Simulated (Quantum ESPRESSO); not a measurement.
# BN under uniaxial strain along [110]

How do the gap, the valleys and the masses of BN change under stress along [110]? The cell was relaxed beforehand at this level; its volume lies 1.5 % under that of the starting entry.

Method: DFT PBEsol, scalar-relativistic, plane waves, GBRV ultrasoft pseudopotentials, in Quantum ESPRESSO 7.5.

## 1. Set-up

Symmetry: F-43m, No. 216, cubic system. The conventional cell has a = 3.607 Å, b = 3.607 Å, c = 3.607 Å, α = 90.00°, β = 90.00°, γ = 90.00°. Nearest to B lie 4 N at 1.56 Å. Nearest to N lie 4 B at 1.56 Å. Farther neighbours and most contacts between anions are not listed.

## 2. Ground state

The ground state of the cell from which the strained cells are made.

scf.in

```
&CONTROL
  calculation = 'scf'
  prefix      = 'x'
  outdir      = './tmp'
  pseudo_dir  = './pseudo'
  tprnfor     = .true.
  tstress     = .true.
/
&SYSTEM
  ibrav       = 0
  nat         = 2
  ntyp        = 2
  ecutwfc     = 45.0
  ecutrho     = 270.0
  occupations = 'fixed'
  nbnd        = 6
/
&ELECTRONS
  conv_thr         = 1.0d-12
  mixing_beta      = 0.7
  electron_maxstep = 100
/
ATOMIC_SPECIES
 B      10.8100  B.upf
 N      14.0070  N.upf
CELL_PARAMETERS angstrom
     0.000000000    1.803680610    1.803680610
     1.803680610    0.000000000    1.803680610
     1.803680610    1.803680610    0.000000000
ATOMIC_POSITIONS crystal
 B      0.000000000   0.000000000   0.000000000
 N      0.250000000   0.250000000   0.250000000
K_POINTS automatic
 8 8 8 0 0 0
```

Launch:

```console
$ OMP_NUM_THREADS=1 mpirun -n 3 pw.x -nk 3 -in scf.in > scf.out
```

What it wrote:

```text
Program PWSCF v.7.5

     This program is part of the open-source Quantum ESPRESSO suite
     for quantum simulation of materials; please cite
         "P. Giannozzi et al., J. Phys.:Condens. Matter 21 395502 (2009);
         "P. Giannozzi et al., J. Phys.:Condens. Matter 29 465901 (2017);
         "P. Giannozzi et al., J. Chem. Phys. 152 154105 (2020);
     in publications or presentations arising from this work. More details at

     Message from routine setup:
[...]
Total force =     0.000000     Total SCF correction =     0.000000

     Computing stress (Cartesian axis) and pressure

          total   stress  (Ry/bohr**3)                   (kbar)     P=        0.23
[...]
0.00000000   0.00000159  -0.00000000            0.00        0.23       -0.00
  -0.00000000  -0.00000000   0.00000159           -0.00       -0.00        0.23

     Writing all to output data dir ./tmp/x.save/ :
     XML data file, charge density, pseudopotentials, collected wavefunctions

   JOB DONE.
[key lines of the parts left out:]
!    total energy              =     -26.64809740 Ry
convergence has been achieved in  11 iterations
```

Elapsed: 3.9 s, on 3 MPI ranks of Intel Xeon at 2.80GHz (Skylake/Cascade Lake), shared host; peak memory 0.08 GiB.

A gap read on the k-mesh alone can miss the band edges.

This step gave:

- free energy: -362.5658 eV
- energy per atom: -181.2829 eV
- volume per atom: 5.868 Å³
- pressure: 0.02300 GPa
- gap on the ground-state mesh: 4.291 eV

At this level the gap is 4.29 eV on the k-mesh of the self-consistent run, which can miss the band edges.

## 3. Cell, strain +0 %

The unstrained member of the series.

Changes to scf.in since step 2:

```diff
@@ -14,7 +14,8 @@
   ecutrho     = 270.0
-  occupations = 'fixed'
-  nbnd        = 6
+  occupations = 'smearing'
+  smearing    = 'gaussian'
+  degauss     = 0.001
 /
 &ELECTRONS
-  conv_thr         = 1.0d-12
+  conv_thr         = 1.0d-10
   mixing_beta      = 0.7
@@ -26,4 +27,4 @@
 CELL_PARAMETERS angstrom
-     0.000000000    1.803680610    1.803680610
-     1.803680610    0.000000000    1.803680610
+    -0.000021111    1.803701721    1.803719814
+     1.803701721   -0.000021111    1.803719814
      1.803680610    1.803680610    0.000000000
```

What it wrote:

```text
[banner, memory and clock lines left out]
Program PWSCF v.7.5

     Message from routine setup:
     using ibrav=0 with symmetry is DISCOURAGED, use correct ibrav instead

     G-vector sticks info

     bravais-lattice index     =            0
     lattice parameter (alat)  =       4.8204  a.u.
     unit-cell volume          =      79.2000 (a.u.)^3
     number of atoms/cell      =            2
     number of atomic types    =            2
[...]
Total force =     0.000003     Total SCF correction =     0.000000

     Computing stress (Cartesian axis) and pressure

          total   stress  (Ry/bohr**3)                   (kbar)     P=        0.05
   0.00000051   0.00000073  -0.00000000            0.07        0.11       -0.00
   0.00000073   0.00000051   0.00000000            0.11        0.07        0.00
   0.00000000  -0.00000000   0.00000009            0.00       -0.00        0.01

     XML data file, charge density, pseudopotentials, collected wavefunctions
[key lines of the parts left out:]
!    total energy              =     -26.64809740 Ry
the Fermi energy is    14.8946 ev
convergence has been achieved in   8 iterations
```

Wall time 6.6 s (3 MPI ranks); peak memory 0.08 GiB.

The pressure is 0.01 GPa.

The run ends at a pressure of 0.01 GPa.

## 4. Band edges, strain +0 %

The curvature is taken from levels at small steps around each extremum, in 13 directions and at two step lengths.

bands.in

```
&CONTROL
  verbosity = 'high'
  calculation = 'bands'
  prefix      = 'x'
  outdir      = './tmp'
  pseudo_dir  = './pseudo'
/
&SYSTEM
  nbnd = 12
  ibrav       = 0
  nat         = 2
  ntyp        = 2
  ecutwfc     = 45.0
  ecutrho     = 270.0
  occupations = 'smearing'
  smearing    = 'gaussian'
  degauss     = 0.001
/
&ELECTRONS
  diago_full_acc = .true.
  diago_thr_init = 1.0d-9
  conv_thr         = 1.0d-10
  mixing_beta      = 0.7
  electron_maxstep = 100
/
ATOMIC_SPECIES
 B      10.8100  B.upf
 N      14.0070  N.upf
CELL_PARAMETERS angstrom
    -0.000021111    1.803701721    1.803719814
     1.803701721   -0.000021111    1.803719814
     1.803680610    1.803680610    0.000000000
ATOMIC_POSITIONS crystal
 B      0.000000000   0.000000000   0.000000000
 N      0.250000000   0.250000000   0.250000000
K_POINTS crystal
 212
   0.000000000 -0.500000000 -0.500000000 1
  -0.000000135 -0.488517278 -0.488517413 1
   0.011482722 -0.500000134 -0.488517413 1
   0.011482837 -0.488517163 -0.500000000 1
   0.008119415 -0.491880584 -0.483761169 1
  -0.008119606 -0.491880394 -0.500000000 1
   0.008119497 -0.483760898 -0.491880585 1
  -0.008119687 -0.500000081 -0.491880585 1
      [... 204 more points cut here ...]
```

Launch:

```console
$ OMP_NUM_THREADS=1 mpirun -n 3 pw.x -nk 3 -in bands.in > bands.out
```

What it wrote:

```text
[banner, memory and clock lines left out]
Program PWSCF v.7.5

     Atomic positions and unit cell read from directory:
     ./tmp/x.save/

     Message from routine setup:
     using ibrav=0 with symmetry is DISCOURAGED, use correct ibrav instead

     G-vector sticks info

     bravais-lattice index     =            0
     lattice parameter (alat)  =       4.8204  a.u.
     unit-cell volume          =      79.2000 (a.u.)^3
     number of atoms/cell      =            2
     number of atomic types    =            2
     number of electrons       =         8.00
[...]
31.9676  38.5254  44.8086  44.8089

          k =-0.7071 0.0162 0.0000 (   398 PWs)   bands (ev):

    -3.4000   2.2249   6.2472   6.2496  15.5421  20.3712  29.2155  29.2275
    31.9677  38.5104  44.7486  44.7869

          k =-0.7071-0.0000 0.0162 (   398 PWs)   bands (ev):

    -3.4000   2.2249   6.2472   6.2496  15.5421  20.3712  29.2153  29.2277
    31.9677  38.5104  44.7483  44.7872

     [... levels at further points cut ...]
          k = 0.0530 0.0155-0.0188 (   409 PWs)   bands (ev):

    -9.0332  10.9727  11.1042  11.1682  19.9789  20.1904  20.2003  21.8115
    35.6990  37.1741  38.4236  39.4620

     XML data file, pseudopotentials, collected wavefunctions
```

It took 9.3 s on 3 MPI ranks; peak memory 0.08 GiB.

Principal masses from central differences at 0.008 and 0.03 1/Å; none where several bands meet, where no mass tensor could be fitted or where the gap at the point is too small for a parabola; 0.04 and 0.08 1/Å away from Γ, extrapolated to zero step, since the plane-wave count jumps with k; further search points (duplicates, points on the flank of a listed extremum, points without a mass tensor) are left out. Band extrema:

| band | point | k1 | k2 | k3 | valleys in the zone | degeneracy | E - E_VBM (eV) | direct gap there (eV) | m1 (m_e) | m2 (m_e) | m3 (m_e) | DOS mass of one valley (m_e) | conductivity mass (m_e) | non-parabolicity (1/eV) |
| --- | --- | --- | --- | --- | --- | --- | --- | --- | --- | --- | --- | --- | --- | --- |
| conduction | (0,-0.5,-0.5) | 0 | -0.5 | -0.5 | 3 | 1 | 4.291 | 9.264 | 0.295 | 0.295 | 0.894 | 0.427 | 0.379 | - |
| valence | Γ | 0 | 0 | 0 | 1 | 3 | 0 | 8.799 | - | - | - | - | - | - |

The gap is 4.291 eV.

## 5. Cell, strain -0.5 %

The strain along the axis is imposed. The two axes across it are adjusted in a few runs until their stresses vanish, with the ions relaxed where symmetry leaves them free; the last run is shown.

relax.in

```
&CONTROL
  calculation   = 'relax'
  prefix        = 'x'
  outdir        = './tmp'
  pseudo_dir    = './pseudo'
  tprnfor       = .true.
  tstress       = .true.
  forc_conv_thr = 1.5d-04
  etot_conv_thr = 1.0d-06
  nstep         = 40
/
&SYSTEM
  ibrav       = 0
  nat         = 2
  ntyp        = 2
  ecutwfc     = 45.0
  ecutrho     = 270.0
  occupations = 'smearing'
  smearing    = 'gaussian'
  degauss     = 0.001
/
&ELECTRONS
  conv_thr         = 1.0d-10
  mixing_beta      = 0.7
  electron_maxstep = 100
/
&IONS
/
ATOMIC_SPECIES
 B      10.8100  B.upf
 N      14.0070  N.upf
CELL_PARAMETERS angstrom
    -0.004470759    1.799132966    1.805824889
     1.799132966   -0.004470759    1.805824889
     1.794662207    1.794662207    0.000000000
ATOMIC_POSITIONS crystal
 B      0.000000000   0.000000000   0.000000000
 N      0.250000000   0.250000000   0.250000000
K_POINTS automatic
 8 8 8 0 0 0
```

Launch:

```console
$ OMP_NUM_THREADS=1 mpirun -n 3 pw.x -nk 3 -in relax.in > relax.out
```

What it wrote:

```text
[banner, memory and clock lines left out]
Program PWSCF v.7.5

     Message from routine setup:
     using ibrav=0 with symmetry is DISCOURAGED, use correct ibrav instead

     G-vector sticks info

     bravais-lattice index     =            0
     lattice parameter (alat)  =       4.8171  a.u.
     unit-cell volume          =      78.8907 (a.u.)^3
     number of atoms/cell      =            2
     number of atomic types    =            2
[...]
bfgs converged in   2 scf cycles and   1 bfgs steps
     (criteria: energy <  1.0E-06 Ry, force <  1.5E-04 Ry/Bohr)

     End of BFGS Geometry Optimization

     Final energy             =     -26.6480327935 Ry

     File ./tmp/x.bfgs deleted, as requested
Begin final coordinates

ATOMIC_POSITIONS (crystal)
B               -0.0000745050       -0.0000745050        0.0000745050
N                0.2500745050        0.2500745050        0.2499254950
End final coordinates

     XML data file, charge density, pseudopotentials, collected wavefunctions
[key lines of the parts left out:]
!    total energy              =     -26.64803279 Ry
the Fermi energy is    14.9967 ev
convergence has been achieved in   3 iterations
```

Wall time 8.5 s (3 MPI ranks); peak memory 0.21 GiB.

No atom moved by 0.005 Å in the relaxation.

With a free strain of -0.00 % and +0.12 %, built into this cell, the stress on the free axes is gone.

## 6. Band edges, strain -0.5 %

bands.in

```
&CONTROL
  verbosity = 'high'
  calculation   = 'bands'
  prefix        = 'x'
  outdir        = './tmp'
  pseudo_dir    = './pseudo'
/
&SYSTEM
  nbnd = 12
  ibrav       = 0
  nat         = 2
  ntyp        = 2
  ecutwfc     = 45.0
  ecutrho     = 270.0
  occupations = 'smearing'
  smearing    = 'gaussian'
  degauss     = 0.001
/
&ELECTRONS
  diago_full_acc = .true.
  diago_thr_init = 1.0d-9
  conv_thr         = 1.0d-10
  mixing_beta      = 0.7
  electron_maxstep = 100
/
ATOMIC_SPECIES
 B      10.8100  B.upf
 N      14.0070  N.upf
CELL_PARAMETERS angstrom
    -0.004470759    1.799132966    1.805824889
     1.799132966   -0.004470759    1.805824889
     1.794662207    1.794662207    0.000000000
ATOMIC_POSITIONS crystal
 B     -0.000074505  -0.000074505   0.000074505
 N      0.250074505   0.250074505   0.249925495
K_POINTS crystal
 318
   0.000000000  0.500000000  0.500000000 1
  -0.000028462  0.511453636  0.511425174 1
   0.011453636  0.499971538  0.511425174 1
   0.011496238  0.511496238  0.500000000 1
   0.008078818  0.508078818  0.516157637 1
  -0.008119069  0.508119069  0.500000000 1
   0.008108943  0.516228012  0.508078818 1
  -0.008149193  0.499969876  0.508078818 1
      [... 310 more points cut here ...]
```

Launch:

```console
$ OMP_NUM_THREADS=1 mpirun -n 3 pw.x -nk 3 -in bands.in > bands.out
```

What it wrote:

```text
[banner, memory and clock lines left out]
Program PWSCF v.7.5

     Atomic positions and unit cell read from directory:
     ./tmp/x.save/

     Message from routine setup:
     using ibrav=0 with symmetry is DISCOURAGED, use correct ibrav instead

     G-vector sticks info

     bravais-lattice index     =            0
     lattice parameter (alat)  =       4.8171  a.u.
     unit-cell volume          =      78.8907 (a.u.)^3
     number of atoms/cell      =            2
     number of atomic types    =            2
     number of electrons       =         8.00
[...]
32.1265  38.6789  44.8719  44.9742

          k = 0.7084 0.0180 0.0000 (   396 PWs)   bands (ev):

    -3.3429   2.2805   6.2737   6.2772  15.5879  20.4271  29.3222  29.3691
    32.1266  38.6637  44.8483  44.9147

          k = 0.7084 0.0018 0.0162 (   394 PWs)   bands (ev):

    -3.3429   2.2805   6.2748   6.2762  15.5879  20.4271  29.3104  29.3798
    32.1266  38.6639  44.8124  44.9529

     [... levels at further points cut ...]
          k = 0.0369-0.0006-0.0187 (   409 PWs)   bands (ev):

    -9.0426  11.1537  11.2275  11.2720  20.0545  20.1903  20.2279  21.8531
    35.9337  37.8421  38.6136  39.6591

     XML data file, pseudopotentials, collected wavefunctions
```

The job ended after 11 s (3 MPI ranks; peak memory 0.21 GiB).

Principal masses from central differences at 0.008 and 0.03 1/Å; none where several bands meet, where no mass tensor could be fitted or where the gap at the point is too small for a parabola; 0.04 and 0.08 1/Å away from Γ, extrapolated to zero step, since the plane-wave count jumps with k; further search points (duplicates, points on the flank of a listed extremum, points without a mass tensor) are left out; none for the valence maximum, since another band lies close below it and the curvature changes within a few kT or between the two step lengths. Band extrema:

| band | point | k1 | k2 | k3 | valleys in the zone | degeneracy | E - E_VBM (eV) | direct gap there (eV) | m1 (m_e) | m2 (m_e) | m3 (m_e) | DOS mass of one valley (m_e) | conductivity mass (m_e) | non-parabolicity (1/eV) |
| --- | --- | --- | --- | --- | --- | --- | --- | --- | --- | --- | --- | --- | --- | --- |
| conduction | (0,0.5,0.5) | 0 | 0.5 | 0.5 | 2 | 1 | 4.246 | 9.282 | 0.294 | 0.295 | 0.884 | 0.424 | 0.378 | - |
| conduction | (0.5,0.5,0) | 0.5 | 0.5 | 0 | 1 | 1 | 4.309 | 9.245 | 0.287 | 0.301 | 0.888 | 0.424 | 0.378 | - |
| valence | Γ | 0 | 0 | 0 | 1 | 1 | 0 | 8.717 | - | - | - | - | - | - |

The gap is 4.246 eV, -45 meV against the first member of the series.

## 7. Cell, strain +0.5 %

Changes to relax.in since step 5:

```diff
@@ -32,5 +32,5 @@
 CELL_PARAMETERS angstrom
-    -0.004470759    1.799132966    1.805824889
-     1.799132966   -0.004470759    1.805824889
-     1.794662207    1.794662207    0.000000000
+     0.004443186    1.808255827    1.801633903
+     1.808255827    0.004443186    1.801633903
+     1.812699013    1.812699013    0.000000000
 ATOMIC_POSITIONS crystal
```

Launch:

```console
$ OMP_NUM_THREADS=1 mpirun -n 3 pw.x -nk 3 -in relax.in > relax.out
```

What it wrote:

```text
[banner, memory and clock lines left out]
Program PWSCF v.7.5

     Message from routine setup:
     using ibrav=0 with symmetry is DISCOURAGED, use correct ibrav instead

     G-vector sticks info

     bravais-lattice index     =            0
     lattice parameter (alat)  =       4.8237  a.u.
     unit-cell volume          =      79.5079 (a.u.)^3
     number of atoms/cell      =            2
     number of atomic types    =            2
[...]
bfgs converged in   2 scf cycles and   1 bfgs steps
     (criteria: energy <  1.0E-06 Ry, force <  1.5E-04 Ry/Bohr)

     End of BFGS Geometry Optimization

     Final energy             =     -26.6480404063 Ry

     File ./tmp/x.bfgs deleted, as requested
Begin final coordinates

ATOMIC_POSITIONS (crystal)
B                0.0000640480        0.0000640480       -0.0000640480
N                0.2499359520        0.2499359520        0.2500640480
End final coordinates

     XML data file, charge density, pseudopotentials, collected wavefunctions
[key lines of the parts left out:]
!    total energy              =     -26.64804041 Ry
the Fermi energy is    14.8268 ev
convergence has been achieved in   3 iterations
```

It took 6.3 s on 3 MPI ranks; peak memory 0.21 GiB; 18 s of CPU time.

Hardly anything moved in the relaxation; the energy changed by under 0.2 meV an atom.

With a free strain of +0.01 % and -0.11 %, built into this cell, the stress on the free axes is gone.

## 8. Band edges, strain +0.5 %

bands.in

```
&CONTROL
  verbosity = 'high'
  calculation   = 'bands'
  prefix        = 'x'
  outdir        = './tmp'
  pseudo_dir    = './pseudo'
/
&SYSTEM
  nbnd = 12
  ibrav       = 0
  nat         = 2
  ntyp        = 2
  ecutwfc     = 45.0
  ecutrho     = 270.0
  occupations = 'smearing'
  smearing    = 'gaussian'
  degauss     = 0.001
/
&ELECTRONS
  diago_full_acc = .true.
  diago_thr_init = 1.0d-9
  conv_thr         = 1.0d-10
  mixing_beta      = 0.7
  electron_maxstep = 100
/
ATOMIC_SPECIES
 B      10.8100  B.upf
 N      14.0070  N.upf
CELL_PARAMETERS angstrom
     0.004443186    1.808255827    1.801633903
     1.808255827    0.004443186    1.801633903
     1.812699013    1.812699013    0.000000000
ATOMIC_POSITIONS crystal
 B      0.000064048   0.000064048  -0.000064048
 N      0.249935952   0.249935952   0.250064048
K_POINTS crystal
 318
   0.000000000  0.500000000  0.500000000 1
   0.000028286  0.511511714  0.511540000 1
   0.011511714  0.500028286  0.511540000 1
   0.011469558  0.511469558  0.500000000 1
   0.008160013  0.508160012  0.516320025 1
  -0.008120010  0.508120010  0.500000000 1
   0.008130203  0.516250213  0.508160012 1
  -0.008090200  0.500029809  0.508160012 1
      [... 310 more points cut here ...]
```

Launch:

```console
$ OMP_NUM_THREADS=1 mpirun -n 3 pw.x -nk 3 -in bands.in > bands.out
```

What it wrote:

```text
[banner, memory and clock lines left out]
Program PWSCF v.7.5

     Atomic positions and unit cell read from directory:
     ./tmp/x.save/

     Message from routine setup:
     using ibrav=0 with symmetry is DISCOURAGED, use correct ibrav instead

     G-vector sticks info

     bravais-lattice index     =            0
     lattice parameter (alat)  =       4.8237  a.u.
     unit-cell volume          =      79.5079 (a.u.)^3
     number of atoms/cell      =            2
     number of atomic types    =            2
     number of electrons       =         8.00
[...]
31.8157  38.3711  44.6449  44.7448

          k = 0.7058 0.0145-0.0000 (   404 PWs)   bands (ev):

    -3.4560   2.1699   6.2214   6.2229  15.4969  20.3163  29.0574  29.1305
    31.8157  38.3562  44.5848  44.7240

          k = 0.7058-0.0017 0.0163 (   404 PWs)   bands (ev):

    -3.4560   2.1699   6.2203   6.2239  15.4970  20.3164  29.0708  29.1182
    31.8158  38.3560  44.6228  44.6838

     [... levels at further points cut ...]
          k = 0.0340-0.0035-0.0188 (   411 PWs)   bands (ev):

    -9.0822  11.0536  11.0889  11.1593  19.9112  19.9831  20.0719  21.5941
    35.6726  37.6395  38.5054  39.3075

     XML data file, pseudopotentials, collected wavefunctions
```

The job ended after 9.4 s (3 MPI ranks; peak memory 0.21 GiB; 27 s of CPU time).

Principal masses from central differences at 0.008 and 0.03 1/Å; none where several bands meet, where no mass tensor could be fitted or where the gap at the point is too small for a parabola; 0.04 and 0.08 1/Å away from Γ, extrapolated to zero step, since the plane-wave count jumps with k; further search points (duplicates, points on the flank of a listed extremum, points without a mass tensor) are left out; none for the valence maximum, since another band lies close below it and the curvature changes within a few kT or between the two step lengths. Band extrema:

| band | point | k1 | k2 | k3 | valleys in the zone | degeneracy | E - E_VBM (eV) | direct gap there (eV) | m1 (m_e) | m2 (m_e) | m3 (m_e) | DOS mass of one valley (m_e) | conductivity mass (m_e) | non-parabolicity (1/eV) |
| --- | --- | --- | --- | --- | --- | --- | --- | --- | --- | --- | --- | --- | --- | --- |
| conduction | (0,0.5,0.5) | 0 | 0.5 | 0.5 | 2 | 1 | 4.285 | 9.244 | 0.293 | 0.294 | 0.888 | 0.425 | 0.378 | - |
| conduction | (0.5,0.5,0) | 0.5 | 0.5 | 0 | 1 | 1 | 4.219 | 9.182 | 0.288 | 0.302 | 0.888 | 0.426 | 0.379 | - |
| valence | Γ | 0 | 0 | 0 | 1 | 1 | 0 | 8.703 | - | - | - | - | - | - |

The gap is 4.219 eV, -72 meV against the first member of the series.

(Part 1 of 3 ends here.)

[Launcher and loader lines and one remark on files are left out of these logs.]

[Logs are printed without paths, hosts, clocks, repeated set-up lines and the standing remarks that a program may print on its own settings, such as how far it seeks lower states.]

[Hosts, paths, dates, database ids (printed as entryN), source tags and the programs' standing remarks are cut or masked in the printed files.]
